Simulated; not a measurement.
# Angle-resolved view of trilayer SnSeS

How far below the vacuum do the levels of trilayer SnSeS lie, and where along the normal do they sit? Spin–orbit coupling is left out of the bands unless a step names it.

Program: an electronic-structure code. Level of theory: DFT, PBEsol, plane-wave PAW, default files, scalar-relativistic. Results are calculated unless marked as measured.

## (1) The structure

It takes space group P3m1 (No. 156, trigonal). The conventional cell has a = 3.760 Å, b = 3.760 Å, c = 6.364 Å, α = 90.00°, β = 90.00°, γ = 120.00°. Nearest to Sn lie 3 S at 2.61 Å and 3 Se at 2.69 Å. Nearest to Se lie 3 Sn at 2.69 Å. S has 3 Sn at 2.61 Å nearest. Farther neighbours and most contacts between anions are not listed.

## (2) The crystal that the slab is cut from

The crystal itself, as given and without relaxation, is the reference for what the surface changes.

The input, input.yaml:

```yaml
crystal:
  lattice:
    - [3.76020271, 0.0, 0.0]
    - [-1.880101355, 3.2564310702, 0.0]
    - [0.0, 0.0, 6.36402501]
  atoms:
    - { symbol: Sn, position: [0.3333333333, 0.6666666667, 0.00764606] }
    - { symbol: Se, position: [0.0, 0.0, 0.7577104] }
    - { symbol: S, position: [0.6666666667, 0.3333333333, 0.23464454] }
kpoints:
  mp_grid: { grid: [6, 6, 4] }
scf:
  occupations: { method: fermi_dirac, width: 0.02 }
  n_extra_bands: 4
hamiltonian:
  xc: pbesol
  pseudopotentials: { kind: paw }
output:
  forces: true
  stress: true
```

Started as:

```bash
dft run input.yaml --threads 4 --pin off --max-ram 8192MiB --backend cpu --events-out ev --progress --plain --runs-dir out
```

Numbers of over 12 decimals in the logs are rounded to 6 here.

The program printed:

```text
scf.n_extra_bands = 4 over 18 filled bands (N_el = 36.0): the run solves 22 bands
Engine: dft, x86_64-unknown-linux-gnu
Pseudopotentials: kind: paw
Pseudopotential: Sn, paw, valence charge 14, recommended cutoff 420 eV (normal), Sn.paw
Pseudopotential: Se, paw, valence charge 16, recommended cutoff 420 eV (normal), Se.paw
Pseudopotential: S, paw, valence charge 6, recommended cutoff 420 eV (normal), S.paw
Functional definition: PBEsol
  exchange = pbesol_x
  correlation = pbesol_c
Crystal: 3 atoms, lattice volume = 77.926 Å³
Basis set: ecut = 420 eV, 1533 PW (Γ), exchange–correlation on 54×54×90 points (8 copies of the dense FFT grid, shifted against one another)
Bands: 22, of which v1, the nominal top of the filled ones, is band 18 counted from 1 (17 counted from 0)
Symmetry: 6 space group operations
Space group: P3m1 (ITA 156), of the structure as read, at distance tolerance 4.3e-5 Å
k-points: 24 of 144 (time reversal used)
Non-local potential: Sn, projectors of the file, l = 0: 2, l = 1: 2, l = 2: 2, l = 3: 2
Non-local potential: Se, projectors of the file, l = 0: 2, l = 1: 2, l = 2: 3, l = 3: 1
Non-local potential: S, projectors of the file, l = 0: 2, l = 1: 2, l = 2: 2
PAW form: soft (Blöchl's): semilocal exchange-correlation on the pseudo side does not see the compensation charge
PAW frozen core: Sn, regenerated for the run's functional, and the local potential with it (the file was generated under x = pbe(κ = 0.804, μ = 0.219515), c = pbe(β = 0.066725))
PAW frozen core: Se, regenerated for the run's functional, and the local potential with it (the file was generated under x = pbe(κ = 0.804, μ = 0.219515), c = pbe(β = 0.066725))
PAW frozen core: S, regenerated for the run's functional, and the local potential with it (the file was generated under x = pbe(κ = 0.804, μ = 0.219515), c = pbe(β = 0.066725))
PAW one-centre angular grid: Sn, 590 points (default); XC on 64 Gauss nodes
PAW one-centre angular grid: Se, 590 points (default); XC on 64 Gauss nodes
PAW one-centre angular grid: S, 110 points (default); XC on 64 Gauss nodes
Initial density: superposition of atomic densities (neutral atoms: chi_scale 0, normalization atom), corrected by the library's trained network
Initial wavefunctions: pseudopotential atomic-orbital guess
Functional: x = pbesol(κ = 0.804, μ = 0.123457), c = pbesol(β = 0.046)
SCF iter   1: F=—  HF=-12259.975916 eV  |F-HF|=—  |Δ(HF+E_count)|=         —  Δρ=3.80e-3  dr2=2.15e-2  ethr=1.77e-3  ⟨swp⟩=6.2  Hψ=2625  notcnv=0
preconditioner: auto → Resta (q_TF=auto, 2.399 Å⁻¹)  ε∞=2.9  [insulator: Δε(μ)=0.966 eV  Ē_g=15.648 eV  σ=0.020 eV  W_gap=1.00  n_scr=22 (ndim 8)  ℏωp=21.4 eV  f_vac=0.101  D(μ)=0.00/eV (n_scr^D=0)  ε∞_Penn≈2.9]
SCF iter   2: F=—  HF=-12259.969047 eV  |F-HF|=—  |Δ(HF+E_count)|=   6.87e-3  Δρ=1.25e-3  dr2=1.21e-3  ethr=5.96e-5  ⟨swp⟩=2.7  Hψ=904  notcnv=0
SCF iter   3: F=—  HF=-12259.968833 eV  |F-HF|=—  |Δ(HF+E_count)|=   2.14e-4  Δρ=4.95e-4  dr2=1.92e-4  ethr=3.36e-6  ⟨swp⟩=2.0  Hψ=936  notcnv=0
SCF iter   4: F=—  HF=-12259.968876 eV  |F-HF|=—  |Δ(HF+E_count)|=   4.31e-5  Δρ=2.03e-4  dr2=3.10e-5  ethr=5.34e-7  ⟨swp⟩=2.0  Hψ=925  notcnv=0
SCF iter   5: F=—  HF=-12259.968865 eV  |F-HF|=—  |Δ(HF+E_count)|=   1.09e-5  Δρ=4.81e-5  dr2=2.63e-6  ethr=8.61e-8  ⟨swp⟩=2.0  Hψ=724  notcnv=0
SCF iter   6: F=—  HF=-12259.968867 eV  |F-HF|=—  |Δ(HF+E_count)|=   2.02e-6  Δρ=1.77e-5  dr2=3.12e-7  ethr=7.30e-9  ⟨swp⟩=2.0  Hψ=960  notcnv=0
SCF iter   7: F=-12259.968868 eV  HF=-12259.968868 eV  |F-HF|=6.62e-8  |Δ(HF+E_count)|=   7.29e-7  Δρ=5.83e-6  dr2=4.97e-8  ethr=2.78e-10  ⟨swp⟩=5.0  Hψ=1743  notcnv=0
SCF 1 converged in 7 iterations: F = -12259.968868 eV  dr2 = 4.97e-8
  greatest PAW one-centre occupation: 1.000 electrons in one spin orbital (limit 2), on the Se atom at site 1 (counted from 0), in its partial waves of l = 2
SCF converged after 7 iterations
Free energy (F): -12259.968868 eV
Harris-Foulkes:  -12259.968868 eV  (|F-HF|=6.62e-8)
Internal energy: -12259.968868 eV  (E = F + TS)
E sigma→0 (E₀):  -12259.968868 eV
Fermi energy:    6.804661 eV
--- Per-component energies (eV) ---
  E_band       = -528.283260
  E_kinetic    = 412.159091
  E_local      = -4409.162415  (includes V_loc(G=0)·N_el)
  E_nonlocal   = -592.840957
  E_hartree    = 2245.865954
  E_xc         = -576.626076
  E_vxc        = -280.103185  (∫ρ·V_xc dr)
  E_paw        = -6522.376201  (= ΣΔE_a)
  E_vpaw       = -150.073993  (= ΣTr[D̂ρ^β])
  E_aug_tail   = -0.000605  (compensation charges beyond the density's cutoff)
  E_ewald      = -2818.342898
  E_core_change = 1.355240  (= ΣΔE_core)
  E_smearing   = -0.000000  (= −TS)
  E_closure    = -0.000000  (closes the sum)
  Σ components = -12259.968868   (vs F -12259.968868, Δ=0.00e0)
--- Forces (eV/Å), atoms counted from 1 ---
  atom   1  Sn     0.00000000    -0.00000000    -0.01132302
  atom   2  Se     0.00000000    -0.00000000    -0.03385453
  atom   3  S      0.00000000     0.00000000     0.04521532
  max |Σ_I F_I| component: 3.78e-5 eV/Å
--- Stress (GPa, compression-positive) ---
       -0.929494       0.000000       0.000000
        0.000000      -0.929494       0.000000
       -0.000000       0.000000      -0.193573
  P = ⅓ Tr σ = -0.6842 GPa (-6.842 kbar)
```

Wall time 1.1 s (4 threads of AMD EPYC 7B13 (Zen 3), shared host); peak memory 0.47 GiB; 3.3 s of CPU time.

In the SCF lines HF is the Harris–Foulkes energy and dr2 the Hartree energy of the density residual, in eV; the loop may stop once dr2 is under the threshold and the program's other checks hold. Hψ counts applications of the Hamiltonian.

This step gave:

| Property | Result |
| --- | --- |
| free energy | -12259.9689 eV |
| Fermi energy | 6.805 eV |
| gap by band count | 0.9255 eV |
| symmetry operations | 6 |
| pressure | -0.6842 GPa |

The run ends at a pressure of -0.68 GPa, with forces up to 0.045 eV/Å.

## (3) Relaxing the atoms

System of this step: SnSeS. The cell holds 9 atoms: 3 S, 3 Sn and 3 Se. Its edges and angles: a = 3.760 Å, b = 3.760 Å, c = 30.763 Å, α = 90.0°, β = 90.0°, γ = 120.0°. It derives from SnSeS. How the cell was made: sheets cut from a layered crystal; 3 sheets. Regions: L1, 1 atom (1 S); L2, 1 atom (1 Sn); L3, 1 atom (1 Se); mid, 1 atom (1 Sn); rest, 5 atoms (2 S, 2 Se and 1 Sn). Vacuum lies along c.

The cut or typed positions aren't at rest, and spectra shift with geometry, so the relaxation comes first. A dipole correction cancels the field between unlike faces. A dispersion term is on, which sets the spacing of the sheets.

The input, input.yaml:

```yaml
crystal:
  lattice:
    - [3.76020271, 0.0, 0.0]
    - [-1.880101355, 3.25643107, 0.0]
    - [0.0, 0.0, 30.7632708151]
  atoms:
    - { symbol: S, position: [0.666666667, 0.333333333, 0.756202777] }
    - { symbol: Sn, position: [0.333333333, 0.666666667, 0.709243401] }
    - { symbol: Se, position: [0.0, 0.0, 0.65753899] }
    - { symbol: S, position: [0.666666667, 0.333333333, 0.549331893] }
    - { symbol: Sn, position: [0.333333333, 0.666666667, 0.502372517] }
    - { symbol: Se, position: [0.0, 0.0, 0.450668107] }
    - { symbol: S, position: [0.666666667, 0.333333333, 0.34246101] }
    - { symbol: Sn, position: [0.333333333, 0.666666667, 0.295501634] }
    - { symbol: Se, position: [0.0, 0.0, 0.243797223] }
kpoints:
  mp_grid: { grid: [6, 6, 1] }
scf:
  occupations: { method: fermi_dirac, width: 0.02 }
  n_extra_bands: 9
hamiltonian:
  xc: pbesol
  pseudopotentials: { kind: paw }
  dispersion: d3bj
output:
  forces: true
  write_potential: true
  volumetric_format: []
efield:
  axis: 3
  dipole_correction: true
relax:
  f_tol: 0.03
  max_steps: 45
```

The program printed:

```text
[...]
Crystal: 9 atoms, lattice volume = 376.691 Å³
Basis set: ecut = 420 eV, 7351 PW (Γ), exchange–correlation on 54×54×432 points (8 copies of the dense FFT grid, shifted against one another)
Bands: 63, of which v1, the nominal top of the filled ones, is band 54 counted from 1 (53 counted from 0)
Symmetry: 6 space group operations
[...]
k-points: 7 of 36 (time reversal used)
[...]
SCF iter   1: F=—  HF=-36782.154426 eV  |F-HF|=—  |Δ(HF+E_count)|=         —  Δρ=3.51e-3  dr2=1.25e-1  ethr=1.77e-3  p=-0.057 e·Å  D=-2.76e-2 V/Å  ΔV_dip=0.85 eV  dr2_dipole=2.54e-2  V_vac-E_F(+/−)=6.17/5.32 eV  ⟨swp⟩=8.9  Hψ=1846  notcnv=0
efield: sawtooth ramp at fractional position 0.9500 (placed from the atoms, in the widest stretch of the axis that holds none; the zero of the levels goes with the place), width 0.1000; the density the first Hamiltonian is built on has a dipole p = -0.057 e·Å; the dipole correction subtracts the counter field D = -2.76e-2 V/Å, which shifts the + side's vacuum level by +0.85 eV against the − side's; the planar-averaged density in the ramp window peaks in size at 5.1e-5 e/Å³
[...]
SCF iter   2: F=—  HF=-36782.145781 eV  |F-HF|=—  |Δ(HF+E_count)|=   8.64e-3  Δρ=2.20e-3  dr2=1.13e-1  ethr=1.16e-4  p=0.015 e·Å  D=7.40e-3 V/Å  ΔV_dip=-0.23 eV  dr2_dipole=9.88e-2  V_vac-E_F(+/−)=5.62/5.85 eV  ⟨swp⟩=3.3  Hψ=702  notcnv=0  defer=22
[...]
SCF iter   7: F=-36782.124526 eV  HF=-36782.124525 eV  |F-HF|=8.96e-7  |Δ(HF+E_count)|=   1.65e-5  Δρ=2.03e-5  dr2=1.89e-6  ethr=2.08e-8  p=-0.055 e·Å  D=-2.65e-2 V/Å  ΔV_dip=0.82 eV  dr2_dipole=6.64e-9  V_vac-E_F(+/−)=6.20/5.38 eV  ⟨swp⟩=12.4  Hψ=4257  notcnv=0
SCF 1 converged in 7 iterations: F = -36782.124526 eV  dr2 = 1.89e-6
[...]
relax step   1: F+E_penalty+E_count = -36782.12452583 eV  Δ(F+E_penalty+E_count) = +0.000e0 eV  max|allowed force component| = 1.022e-1 eV/Å  Δτ_max = 0.0000 Å  (7 SCF iters, dr2 threshold 2.25e-5 eV, accepted)
[...]
iter 1 solved again at ethr=1.59e-4 eV; its pass at ethr=3.10e-3 eV (dr2=1.71e-1 eV) is discarded
SCF iter   1: F=—  HF=-36782.226408 eV  |F-HF|=—  |Δ(HF+E_count)|=         —  Δρ=8.54e-3  dr2=1.72e-1  ethr=1.59e-4  p=-0.055 e·Å  D=-2.65e-2 V/Å  ΔV_dip=0.82 eV  dr2_dipole=2.44e-3  V_vac-E_F(+/−)=6.19/5.38 eV  ⟨swp⟩=2.0  Hψ=1787  notcnv=0  defer=18
efield: sawtooth ramp at fractional position 0.9500 (handed on by an earlier solve), width 0.1000; the density the first Hamiltonian is built on has a dipole p = -0.055 e·Å; the dipole correction subtracts the counter field D = -2.65e-2 V/Å, which shifts the + side's vacuum level by +0.82 eV against the − side's; the planar-averaged density in the ramp window peaks in size at 5.4e-6 e/Å³
[...]
SCF iter   2: F=—  HF=-36782.204097 eV  |F-HF|=—  |Δ(HF+E_count)|=   2.23e-2  Δρ=4.05e-3  dr2=1.07e-1  ethr=1.59e-4  p=-0.032 e·Å  D=-1.52e-2 V/Å  ΔV_dip=0.47 eV  dr2_dipole=6.41e-3  V_vac-E_F(+/−)=5.80/5.33 eV  ⟨swp⟩=3.6  Hψ=558  notcnv=0  defer=18
[...]
SCF iter  10: F=-36782.188679 eV  HF=-36782.188679 eV  |F-HF|=6.04e-10  |Δ(HF+E_count)|=   3.03e-8  Δρ=1.66e-6  dr2=2.26e-8  ethr=9.26e-11  p=-0.046 e·Å  D=-2.21e-2 V/Å  ΔV_dip=0.68 eV  dr2_dipole=6.07e-10  V_vac-E_F(+/−)=6.11/5.43 eV  ⟨swp⟩=9.4  Hψ=2873  notcnv=0
SCF 2 converged in 10 iterations: F = -36782.188679 eV  dr2 = 2.26e-8
[...]
relax step   2: F+E_penalty+E_count = -36782.18867863 eV  Δ(F+E_penalty+E_count) = -6.415e-2 eV  max|allowed force component| = 1.504e-1 eV/Å  Δτ_max = 0.1921 Å  (10 SCF iters, accepted)
SCF iter   1: F=—  HF=-36782.289621 eV  |F-HF|=—  |Δ(HF+E_count)|=         —  Δρ=8.68e-3  dr2=1.70e-1  ethr=1.67e-3  p=-0.046 e·Å  D=-2.21e-2 V/Å  ΔV_dip=0.68 eV  dr2_dipole=6.69e-4  V_vac-E_F(+/−)=6.12/5.44 eV  ⟨swp⟩=7.0  Hψ=1287  notcnv=0  defer=5
[...]
SCF iter   9: F=-36782.251802 eV  HF=-36782.251802 eV  |F-HF|=2.40e-8  |Δ(HF+E_count)|=   2.14e-7  Δρ=6.03e-6  dr2=2.11e-7  ethr=1.31e-9  p=-0.049 e·Å  D=-2.33e-2 V/Å  ΔV_dip=0.72 eV  dr2_dipole=2.74e-9  V_vac-E_F(+/−)=6.14/5.42 eV  ⟨swp⟩=11.3  Hψ=3676  notcnv=0
SCF 3 converged in 9 iterations: F = -36782.251802 eV  dr2 = 2.11e-7
relax step   3: F+E_penalty+E_count = -36782.25180197 eV  Δ(F+E_penalty+E_count) = -6.312e-2 eV  max|allowed force component| = 1.032e-1 eV/Å  Δτ_max = 0.1966 Å  (9 SCF iters, dr2 threshold 1.41e-6 eV, accepted)
[...]
relax step   4: F+E_penalty+E_count = -36782.30246640 eV  Δ(F+E_penalty+E_count) = -5.066e-2 eV  max|allowed force component| = 8.492e-2 eV/Å  Δτ_max = 0.1967 Å  (9 SCF iters, dr2 threshold 5.02e-6 eV, accepted)
[...]
relax step   5: F+E_penalty+E_count = -36782.30654191 eV  Δ(F+E_penalty+E_count) = -4.076e-3 eV  max|allowed force component| = 4.980e-2 eV/Å  Δτ_max = 0.0192 Å  (6 SCF iters, dr2 threshold 3.40e-6 eV, accepted)
[...]
relax step   6: F+E_penalty+E_count = -36782.32898188 eV  Δ(F+E_penalty+E_count) = -2.244e-2 eV  max|allowed force component| = 3.875e-2 eV/Å  Δτ_max = 0.1915 Å  (10 SCF iters, accepted)
SCF iter   1: F=—  HF=-36782.330805 eV  |F-HF|=—  |Δ(HF+E_count)|=         —  Δρ=1.59e-3  dr2=5.29e-3  ethr=5.03e-5  p=-0.040 e·Å  D=-1.90e-2 V/Å  ΔV_dip=0.58 eV  dr2_dipole=6.11e-7  V_vac-E_F(+/−)=5.99/5.41 eV  ⟨swp⟩=5.7  Hψ=1146  notcnv=0  defer=20
[...]
SCF iter   9: F=-36782.329536 eV  HF=-36782.329536 eV  |F-HF|=7.34e-9  |Δ(HF+E_count)|=   6.91e-8  Δρ=1.65e-6  dr2=9.80e-9  ethr=9.26e-11  p=-0.039 e·Å  D=-1.89e-2 V/Å  ΔV_dip=0.58 eV  dr2_dipole=1.20e-9  V_vac-E_F(+/−)=5.99/5.41 eV  ⟨swp⟩=10.0  Hψ=2911  notcnv=0
SCF 7 converged in 9 iterations: F = -36782.329536 eV  dr2 = 9.80e-9
relax step   7: F+E_penalty+E_count = -36782.32953631 eV  Δ(F+E_penalty+E_count) = -5.544e-4 eV  max|allowed force component| = 8.573e-3 eV/Å  Δτ_max = 0.0404 Å  (9 SCF iters, accepted)
NSCF: frozen V_eff on 7 k-points
the band table was solved once a step of the walk had ended and its energy, with any forces and stress, was formed, with the checks that follow a solve (2273 applications of the Hamiltonian). They found nothing against the state; the energy, forces and stress were not computed again (output.eigenvalues in the input reference)
WARN: The output density's exchange-correlation potential varies sharply where the density is thin. Do not read a vacuum level from v_tot or v_xc, or from such a field of the output density. On a cell that repeats whose density bears no net charge and no dipole along the vacuum's axis use v_es (v_loc + v_h of the components); under efield.dipole_correction with no amplitude use v_es + v_field, which holds any externa [...]
SCF converged after 9 iterations
Free energy (F): -36782.329536 eV
[...]
Internal energy: -36782.329536 eV  (E = F + TS)
E sigma→0 (E₀):  -36782.329536 eV
Fermi energy:    2.134155 eV
Dipole field:    D = -0.018842 V/Å  (p = -0.039225 e·Å, saw-weighted, corrected)
Work function:   Φ+ = 5.9937 eV   Φ− = 5.4141 eV
Levels:          The Fermi level and band energies are counted from a zero that moves with the ramp; work functions are not
[...]
--- Forces (eV/Å), atoms counted from 1 ---
  atom   1  S      0.00000000    -0.00000000     0.00480541
  atom   2  Sn     0.00000000     0.00000000     0.00022092
  atom   3  Se    -0.00000000     0.00000000    -0.00857423
  atom   4  S      0.00000000    -0.00000000     0.00303374
  atom   5  Sn     0.00000000     0.00000000     0.00828297
  atom   6  Se     0.00000000     0.00000000     0.00160913
  atom   7  S      0.00000000    -0.00000000    -0.00383343
  atom   8  Sn     0.00000000     0.00000000    -0.00493511
  atom   9  Se     0.00000000     0.00000000    -0.00061740
  max |Σ_I F_I| component: 8.01e-6 eV/Å
--- Band table (eV; the first three rows and the last of 7) ---
  k-point 0: bands = [... 50 lower, 1.4661, 1.4774, 1.6308, 1.6308, 2.9021, 3.5833, 4.1478, 4.5839, ... 5 higher]
  k-point 1: bands = [... 50 lower, 1.2200, 1.4398, 1.6489, 1.7413, 3.5660, 3.8838, 4.1763, 5.4118, ... 5 higher]
  k-point 2: bands = [... 50 lower, 0.9016, 1.2266, 1.2955, 1.5057, 2.7393, 3.1767, 3.4497, 5.6693, ... 5 higher]
  k-point 6: bands = [... 50 lower, 0.6314, 0.7637, 1.3136, 1.4258, 2.9399, 3.6212, 4.2803, 6.5524, ... 5 higher]
--- Relaxed structure (7 steps of the walk, 7 accepted, 0 SCFs on fresh bases) ---
  F+E_penalty+E_count = -36782.32953631 eV   max|allowed force component| = 8.573e-3 eV/Å
  atoms:
    - { symbol: S, position: [0.666667, 0.333333, 0.729726] }
    - { symbol: Sn, position: [0.333333, 0.666667, 0.683076] }
    - { symbol: Se, position: [-4.550436726597653e-18, -9.100873453195307e-18, 0.631507] }
    - { symbol: S, position: [0.666667, 0.333333, 0.548842] }
    - { symbol: Sn, position: [0.333333, 0.666667, 0.502145] }
    - { symbol: Se, position: [0, 0, 0.450709] }
    - { symbol: S, position: [0.666667, 0.333333, 0.368737] }
    - { symbol: Sn, position: [0.333333, 0.666667, 0.321969] }
    - { symbol: Se, position: [4.651411555766586e-18, 9.302823111533174e-18, 0.270407] }
```

The job ended after 26 s (4 threads; peak memory 0.94 GiB; 98 s of CPU time).

The steps of the relaxation:

```tsv
step	energy less that of the first step (eV)	largest force component (eV/Å)
1	0.0000	0.1022
2	-0.0642	0.1504
3	-0.1273	0.1032
4	-0.1779	0.0849
5	-0.1820	0.0498
6	-0.2045	0.0387
7	-0.2050	0.0086
```

Forces are held to the 6 operations that the run works with; a distortion that breaks them can't arise in this run.

The atoms that moved most (Å):

```tsv
atom	dx	dy	dz	length
Se9	0.000	0.000	0.819	0.819
S1	0.000	0.000	-0.815	0.815
Sn8	0.000	0.000	0.814	0.814
S7	0.000	0.000	0.808	0.808
Sn2	0.000	0.000	-0.805	0.805
Se3	0.000	0.000	-0.801	0.801
S4	0.000	0.000	-0.015	0.015
Sn5	0.000	0.000	-0.007	0.007
```

This step gave:

```
free energy                                                         : -36782.3295 eV
Fermi energy                                                        : 2.134 eV
gap on the k-mesh                                                   : 0.7715 eV
ionisation potential, upper face                                    : 6.387 eV
upper vacuum level less the lowest empty level (Kohn–Sham affinity) : 5.615 eV
ionisation potential, lower face                                    : 5.806 eV
```

The relaxation ends 23 meV an atom lower, with a largest force component of 0.0086 eV/Å.

[end of part 1 of 4]

[Logs are printed without paths, hosts, clocks, repeated set-up lines and the standing remarks that a program may print on its own settings, such as how far it seeks lower states.]

[Hosts, paths, dates, database ids (printed as entryN), source tags and the programs' standing remarks are cut or masked in the printed files.]

[Maps of the electrostatic potential energy from the program leave out the sawtooth potential of an applied field or a dipole correction, so their vacuum need not be flat; work functions include it.]
